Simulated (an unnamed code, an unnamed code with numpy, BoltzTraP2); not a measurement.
**GaN: deformation potentials from strained cells**

Wanted: volume and shear deformation potentials of GaN, with elastic constants from the same runs.

Program: the unnamed code. Level of theory: DFT PBEsol, scalar-relativistic, plane waves, PAW. Results are calculated unless marked as measured.

Experimental background.

“Studying electronic properties in GaN without electrical contacts using γ-γ vs e−-γ Perturbed Angular Correlations” (2019, pmc:6823545) quotes from earlier work for GaN, wurtzite (bulk crystal): effective mass (electron, conduction band minimum, earlier experiment) 0.2 m_e [Cited literature value; slight anisotropy neglected; sample and temperature not stated].

Report form: the programs' logs are mostly left out.

The database entry behind the starting cell differs from later determinations by our own check (about 0.3 % short, ideal inner coordinate), so it need not match the best structure at ambient conditions.

### 1. Set-up

Symmetry: P6_3mc, No. 186, hexagonal system. The conventional cell has a = 3.180 Å, b = 3.180 Å, c = 5.166 Å, α = 90.00°, β = 90.00°, γ = 120.00°. Nearest to Ga lie 4 N at 1.94 to 1.95 Å. Nearest to N lie 4 Ga at 1.94 to 1.95 Å. Farther neighbours and most contacts between anions are not listed.

### 2. Run at the given cell

The cell keeps its given size, so that the results do not carry the functional's error in volume. The ions relax in it.

File input.yaml:

```yaml
crystal:
  lattice:
    - [3.18, 0.0, 0.0]
    - [-1.59, 2.753961, 0.0]
    - [0.0, 0.0, 5.166]
  atoms:
    - { symbol: Ga, position: [0.333333, 0.666667, 0.0] }
    - { symbol: Ga, position: [0.666667, 0.333333, 0.5] }
    - { symbol: "N", position: [0.333333, 0.666667, 0.375] }
    - { symbol: "N", position: [0.666667, 0.333333, 0.875] }
kpoints:
  mp_grid: { grid: [12, 12, 6] }
hamiltonian:
  xc: pbesol
scf:
  occupations: { method: gaussian, width: 0.02 }
output:
  forces: true
  stress: true
  eigenvalues: true
  populations: true
  write_density: true
  write_potential: true
  elf: true
  volumetric_format: npy
relax:
  adjacent_minimum: "off"
  f_tol: 0.001
  max_steps: 60
```

The run is started by

```
$ dft run input.yaml --threads 4 --pin off --max-ram 9216MiB --backend cpu --events-out ev --progress --plain --runs-dir out
```

It took 8 s on 4 threads of Arm Neoverse V2, shared host; peak memory 0.42 GiB.

The steps of the relaxation:

| step | energy less that of the first step (eV) | largest force component (eV/Å) |
| --- | --- | --- |
| 1 | 0.0000 | 0.1330 |
| 2 | -0.0007 | 0.0928 |
| 3 | -0.0014 | 0.0028 |
| 4 | -0.0014 | 0.0028 |
| 5 | -0.0014 | 0.0003 |

Forces are held to the 12 operations that the run works with; a distortion that breaks them can't arise in this run.

Numbers from this step:

- free energy: -8245.6932 eV
- pressure: 1.028 GPa
- energy per atom: -2061.4233 eV
- volume per atom: 11.31 Å³
- VBM k: 0, 0, 0
- CBM k: 0, 0, 0
- gap on the ground-state mesh: 1.921 eV
- direct gap on the ground-state mesh: 1.921 eV

The relaxation ends 0.4 meV an atom lower, with a largest force component of 3.0e-4 eV/Å.

### 3. Curvature at the band edges

The curvature is taken from levels at small steps around each extremum, in 13 directions and at two step lengths.

File input.yaml:

```yaml
crystal:
  lattice:
    - [3.1800001247, 0.0, 0.0]
    - [-1.5900000623, 2.753960892, 0.0]
    - [0.0, 0.0, 5.166]
  atoms:
    - { symbol: Ga, position: [0.3333333333, 0.6666666667, -0.0010513038] }
    - { symbol: Ga, position: [0.6666666667, 0.3333333333, 0.4989486962] }
    - { symbol: "N", position: [0.3333333333, 0.6666666667, 0.3760513038] }
    - { symbol: "N", position: [0.6666666667, 0.3333333333, 0.8760513038] }
kpoints:
  mp_grid: { grid: [12, 12, 6] }
hamiltonian:
  xc: pbesol
scf:
  occupations: { method: gaussian, width: 0.01 }
  n_extra_bands: 10
output:
  eigenvalues: true
  eigenstates:
    kpoints:
      - [0.0, 0.0, 0.0]
      - [0.004048902, -0.002024451, 0.0]
      - [0.0, 0.003506452, 0.0]
      - [0.0, 0.0, 0.006577555]
      - [0.002863006, 0.001047933, 0.0]
      - [0.002863006, -0.003910939, 0.0]
      - [0.002863006, -0.001431503, 0.004651034]
      - [0.002863006, -0.001431503, -0.004651034]
      [... 98 more points cut here ...]
checkpoint:
  read: start.run
  write: ck
  compress: false
  write_wavefunctions: false
  write_every: 100000
```

Elapsed: 4.6 s, on 4 threads; peak memory 0.41 GiB.

This step gave:

```
free energy                     : -8245.6931 eV
gap                             : 1.921 eV
least direct gap at the extrema : 1.921 eV
```

Principal masses from central differences at 0.008 and 0.03 1/Å; none where several bands meet, where no mass tensor could be fitted or where the gap at the point is too small for a parabola. Band extrema:

| band | point | k1 | k2 | k3 | valleys in the zone | degeneracy | E - E_VBM (eV) | direct gap there (eV) | m1 (m_e) | m2 (m_e) | m3 (m_e) | DOS mass of one valley (m_e) | conductivity mass (m_e) | non-parabolicity (1/eV) |
| --- | --- | --- | --- | --- | --- | --- | --- | --- | --- | --- | --- | --- | --- | --- |
| conduction | Γ | 0 | 0 | 0 | 1 | 1 | 1.921 | 1.921 | 0.159 | 0.175 | 0.175 | 0.17 | 0.17 | - |
| valence | Γ | 0 | 0 | 0 | 1 | 2 | 0 | 1.921 | - | - | - | - | - | - |

The refined gap is 1.921 eV, within a few meV of the value on the ground-state mesh.

### 4. Strained cell: uniform, +0.5 %

Uniform scaling of the cell gives the volume potentials and the stiffness against it.

The cell differs from the one that the last finished run ended in (a 3.180 → 3.196 Å, b 3.180 → 3.196 Å, c 5.166 → 5.192 Å).

File input.yaml:

```yaml
crystal:
  lattice:
    - [3.1959001253, 0.0, 0.0]
    - [-1.5979500627, 2.7677306965, 0.0]
    - [0.0, 0.0, 5.19183]
  atoms:
    - { symbol: Ga, position: [0.3333333333, 0.6666666667, -0.0010513038] }
    - { symbol: Ga, position: [0.6666666667, 0.3333333333, 0.4989486962] }
    - { symbol: "N", position: [0.3333333333, 0.6666666667, 0.3760513038] }
    - { symbol: "N", position: [0.6666666667, 0.3333333333, 0.8760513038] }
kpoints:
  mp_grid: { grid: [9, 9, 4] }
hamiltonian:
  xc: pbesol
scf:
  occupations: { method: gaussian, width: 0.01 }
  n_extra_bands: 8
output:
  forces: true
  stress: true
  eigenvalues: true
  eigenstates: { kpoints: [[0.0, 0.0, 0.0], [0.0, 0.0, 0.0]] }
  write_potential: true
  volumetric_format: npy
relax:
  adjacent_minimum: "off"
  f_tol: 0.002
  max_steps: 30
```

Run time: 1.5 s. Hardware: 4 threads; peak memory 0.38 GiB; 5.1 s of CPU time.

No atom moved by 0.005 Å in the relaxation.

A gap read on the k-mesh alone can miss the band edges.

From the run's Fermi level; bands 1 to 18 are filled. Levels at the listed points:

| k1 | k2 | k3 | band 16 (eV) | band 17 (eV) | band 18 (eV) | band 19 (eV) | band 20 (eV) | band 21 (eV) |
| --- | --- | --- | --- | --- | --- | --- | --- | --- |
| 0 | 0 | 0 | -0.9368 | -0.9111 | -0.9111 | 0.9111 | 3.203 | 8.169 |
| 0 | 0 | 0 | -0.9368 | -0.9111 | -0.9111 | 0.9111 | 3.203 | 8.169 |

The pressure is -1.77 GPa.

### 5. Strained cell: uniform, -0.5 %

The same strain reversed: the difference of the two runs gives the linear term.

The cell differs from the one that the last finished run ended in (a 3.196 → 3.164 Å, b 3.196 → 3.164 Å, c 5.192 → 5.140 Å).

Edit input.yaml of step 4 so:

```diff
@@ -2,5 +2,5 @@
   lattice:
-    - [3.1959001253, 0.0, 0.0]
-    - [-1.5979500627, 2.7677306965, 0.0]
-    - [0.0, 0.0, 5.19183]
+    - [3.1641001241, 0.0, 0.0]
+    - [-1.582050062, 2.7401910876, 0.0]
+    - [0.0, 0.0, 5.14017]
   atoms:
```

The job ended after 1.6 s (4 threads; peak memory 0.38 GiB).

No atom moved by 0.005 Å in the relaxation.

From the run's Fermi level; bands 1 to 18 are filled. Levels at the listed points:

| k1 | k2 | k3 | band 16 (eV) | band 17 (eV) | band 18 (eV) | band 19 (eV) | band 20 (eV) | band 21 (eV) |
| --- | --- | --- | --- | --- | --- | --- | --- | --- |
| 0 | 0 | 0 | -1.038 | -1.01 | -1.01 | 1.01 | 3.297 | 8.241 |
| 0 | 0 | 0 | -1.038 | -1.01 | -1.01 | 1.01 | 3.297 | 8.241 |

The pressure is 4.02 GPa.

### 6. Strained cell: along x, +0.5 %

A stretch along x gives the potentials and stresses for that axis.

The cell differs from the one that the last finished run ended in (a 3.164 → 3.196 Å, b 3.164 → 3.184 Å, c 5.140 → 5.166 Å).

Edit input.yaml of step 5 so:

```diff
@@ -2,5 +2,5 @@
   lattice:
-    - [3.1641001241, 0.0, 0.0]
-    - [-1.582050062, 2.7401910876, 0.0]
-    - [0.0, 0.0, 5.14017]
+    - [3.1959001253, 0.0, 0.0]
+    - [-1.5979500627, 2.753960892, 0.0]
+    - [0.0, 0.0, 5.166]
   atoms:
```

Wall time 8.6 s (4 threads); peak memory 0.43 GiB; 32 s of CPU time.

No atom moved by 0.005 Å in the relaxation.

From the run's Fermi level; bands 1 to 18 are filled. Levels at the listed points:

| k1 | k2 | k3 | band 16 (eV) | band 17 (eV) | band 18 (eV) | band 19 (eV) | band 20 (eV) | band 21 (eV) |
| --- | --- | --- | --- | --- | --- | --- | --- | --- |
| 0 | 0 | 0 | -0.9697 | -0.9664 | -0.9411 | 0.9411 | 3.2 | 8.206 |
| 0 | 0 | 0 | -0.9697 | -0.9664 | -0.9411 | 0.9411 | 3.2 | 8.206 |

### 7. Strained cell: along x, -0.5 %

The opposite sign, so that central differences cancel the even orders.

The cell differs from the one that the last finished run ended in (a 3.196 → 3.164 Å, b 3.184 → 3.176 Å, γ 120.1 → 119.9°).

Edit input.yaml of step 6 so:

```diff
@@ -2,4 +2,4 @@
   lattice:
-    - [3.1959001253, 0.0, 0.0]
-    - [-1.5979500627, 2.753960892, 0.0]
+    - [3.1641001241, 0.0, 0.0]
+    - [-1.582050062, 2.753960892, 0.0]
     - [0.0, 0.0, 5.166]
```

The job ended after 8.6 s (4 threads; peak memory 0.43 GiB).

No atom moved by 0.005 Å in the relaxation.

From the run's Fermi level; bands 1 to 18 are filled. Levels at the listed points:

| k1 | k2 | k3 | band 16 (eV) | band 17 (eV) | band 18 (eV) | band 19 (eV) | band 20 (eV) | band 21 (eV) |
| --- | --- | --- | --- | --- | --- | --- | --- | --- |
| 0 | 0 | 0 | -1.022 | -0.9949 | -0.9648 | 0.9648 | 3.285 | 8.189 |
| 0 | 0 | 0 | -1.022 | -0.9949 | -0.9648 | 0.9648 | 3.285 | 8.189 |

### 8. Strained cell: along z, +0.5 %

A stretch along z gives the potentials and stresses for that axis.

The cell differs from the one that the last finished run ended in (a 3.164 → 3.180 Å, c 5.166 → 5.192 Å; other edges change by under 0.2 %).

Edit input.yaml of step 7 so:

```diff
@@ -2,5 +2,5 @@
   lattice:
-    - [3.1641001241, 0.0, 0.0]
-    - [-1.582050062, 2.753960892, 0.0]
-    - [0.0, 0.0, 5.166]
+    - [3.1800001247, 0.0, 0.0]
+    - [-1.5900000623, 2.753960892, 0.0]
+    - [0.0, 0.0, 5.19183]
   atoms:
```

It took 3.5 s on 4 threads; peak memory 0.38 GiB; 12 s of CPU time.

From the run's Fermi level; bands 1 to 18 are filled. Levels at the listed points:

| k1 | k2 | k3 | band 16 (eV) | band 17 (eV) | band 18 (eV) | band 19 (eV) | band 20 (eV) | band 21 (eV) |
| --- | --- | --- | --- | --- | --- | --- | --- | --- |
| 0 | 0 | 0 | -0.992 | -0.9351 | -0.9351 | 0.935 | 3.288 | 8.153 |
| 0 | 0 | 0 | -0.992 | -0.9351 | -0.9351 | 0.935 | 3.288 | 8.153 |

### 9. Strained cell: along z, -0.5 %

The cell differs from the one that the last finished run ended in (c 5.192 → 5.140 Å).

Edit input.yaml of step 8 so:

```diff
@@ -4,3 +4,3 @@
     - [-1.5900000623, 2.753960892, 0.0]
-    - [0.0, 0.0, 5.19183]
+    - [0.0, 0.0, 5.14017]
   atoms:
```

Wall time 3.5 s (4 threads); peak memory 0.38 GiB.

From the run's Fermi level; bands 1 to 18 are filled. Levels at the listed points:

| k1 | k2 | k3 | band 16 (eV) | band 17 (eV) | band 18 (eV) | band 19 (eV) | band 20 (eV) | band 21 (eV) |
| --- | --- | --- | --- | --- | --- | --- | --- | --- |
| 0 | 0 | 0 | -0.9873 | -0.9873 | -0.9841 | 0.9841 | 3.211 | 8.256 |
| 0 | 0 | 0 | -0.9873 | -0.9873 | -0.9841 | 0.9841 | 3.211 | 8.256 |

### 10. Deformation potentials

Levels of different cells share no zero. Differences between bands need none; single edges are taken against the potential at the nuclei.

This step: DFT PBEsol, scalar-relativistic, plane waves, PAW (unnamed code with numpy post-processing).

Numbers from this step:

| Property | Result |
| --- | --- |
| modulus for uniform scaling (Voigt) | 193.3 GPa |
| conduction volume potential | -6.716 eV, from the electrostatic potential at the nuclei |
| valence volume potential | -0.12 eV, from the electrostatic potential at the nuclei |
| longitudinal constants | 348.7, 348.7, 386.4 GPa, along x, y and z of the run's Cartesian frame, ions relaxed |
| bulk modulus | 193.3 GPa |
| volume deformation potential of the gap | -6.596 eV, dE_gap/dlnV |
| pressure coefficient of the gap | 34.1 meV/GPa |

Central differences at +-0.005; hydro per unit volume strain; mean over a degenerate set; potential at the nuclei: smooth potential under a Gaussian of 0.2 Å, mean over atoms; neither reference gives absolute potentials; axial rows are left out, since a level close to the edge can cross it under strain. Deformation, by row:

| strain | band | point | kx (Å⁻¹) | ky (Å⁻¹) | kz (Å⁻¹) | dE/d(strain), from the electrostatic potential at the nuclei (eV) | the same from the deepest semicore band (eV) | lowest branch less the mean (eV) | highest branch less the mean (eV) |
| --- | --- | --- | --- | --- | --- | --- | --- | --- | --- |
| hydro | conduction | Γ | 0 | 0 | 0 | -6.716 | - | - | - |
| hydro | valence | Γ | 0 | 0 | 0 | -0.12 | - | 0 | 0 |

One per cent more volume, by uniform scaling, moves the gap of 1.92 eV by -66 meV.

### 11. What came out

```yaml
modulus_for_uniform_scaling_voigt: 193.3 GPa
conduction_volume_potential: -6.716 eV, from the electrostatic potential at the nuclei
valence_volume_potential: -0.12 eV, from the electrostatic potential at the nuclei
longitudinal_constants: 348.7, 348.7, 386.4 GPa, along x, y and z of the run's Cartesian frame, ions relaxed
bulk_modulus: 193.3 GPa
volume_deformation_potential_of_the_gap: -6.596 eV, dE_gap/dlnV
pressure_coefficient_of_the_gap: 34.1 meV/GPa
```

In words: The gap changes by -6.60 eV per unit of uniform volume strain, and by 34 meV per GPa of hydrostatic pressure. Uniform shrinking of the cell opens the gap. Differences between bands need no reference. Shifts of a single edge depend on the reference, and the one used here is not absolute. Spin–orbit coupling is left out, which can shift and split bands of the heavier elements. The cell is held at the given size, where this functional leaves a pressure of 1.0 GPa; gaps, masses and elastic constants belong to that cell. Heavy hole masses rest on level differences of a few meV, which the changing plane-wave count disturbs at this cutoff; they can be off by a quarter.

Computed beside measured:

```
                                       quantity  measured          PBEsol
effective mass (band mass at the minimum) (m_e)       0.2  0.17 (-15.0 %)
```

Measured values from pmc:6823545 (2019).

Verdict: The effective mass is off by -15.0 %: fair agreement.

[Launcher and loader lines and one remark on files are left out of these logs.]

[Logs are printed without paths, hosts, clocks, repeated set-up lines and the standing remarks that a program may print on its own settings, such as how far it seeks lower states.]

[Hosts, paths, dates, database ids (printed as entryN), source tags and the programs' standing remarks are cut or masked in the printed files.]
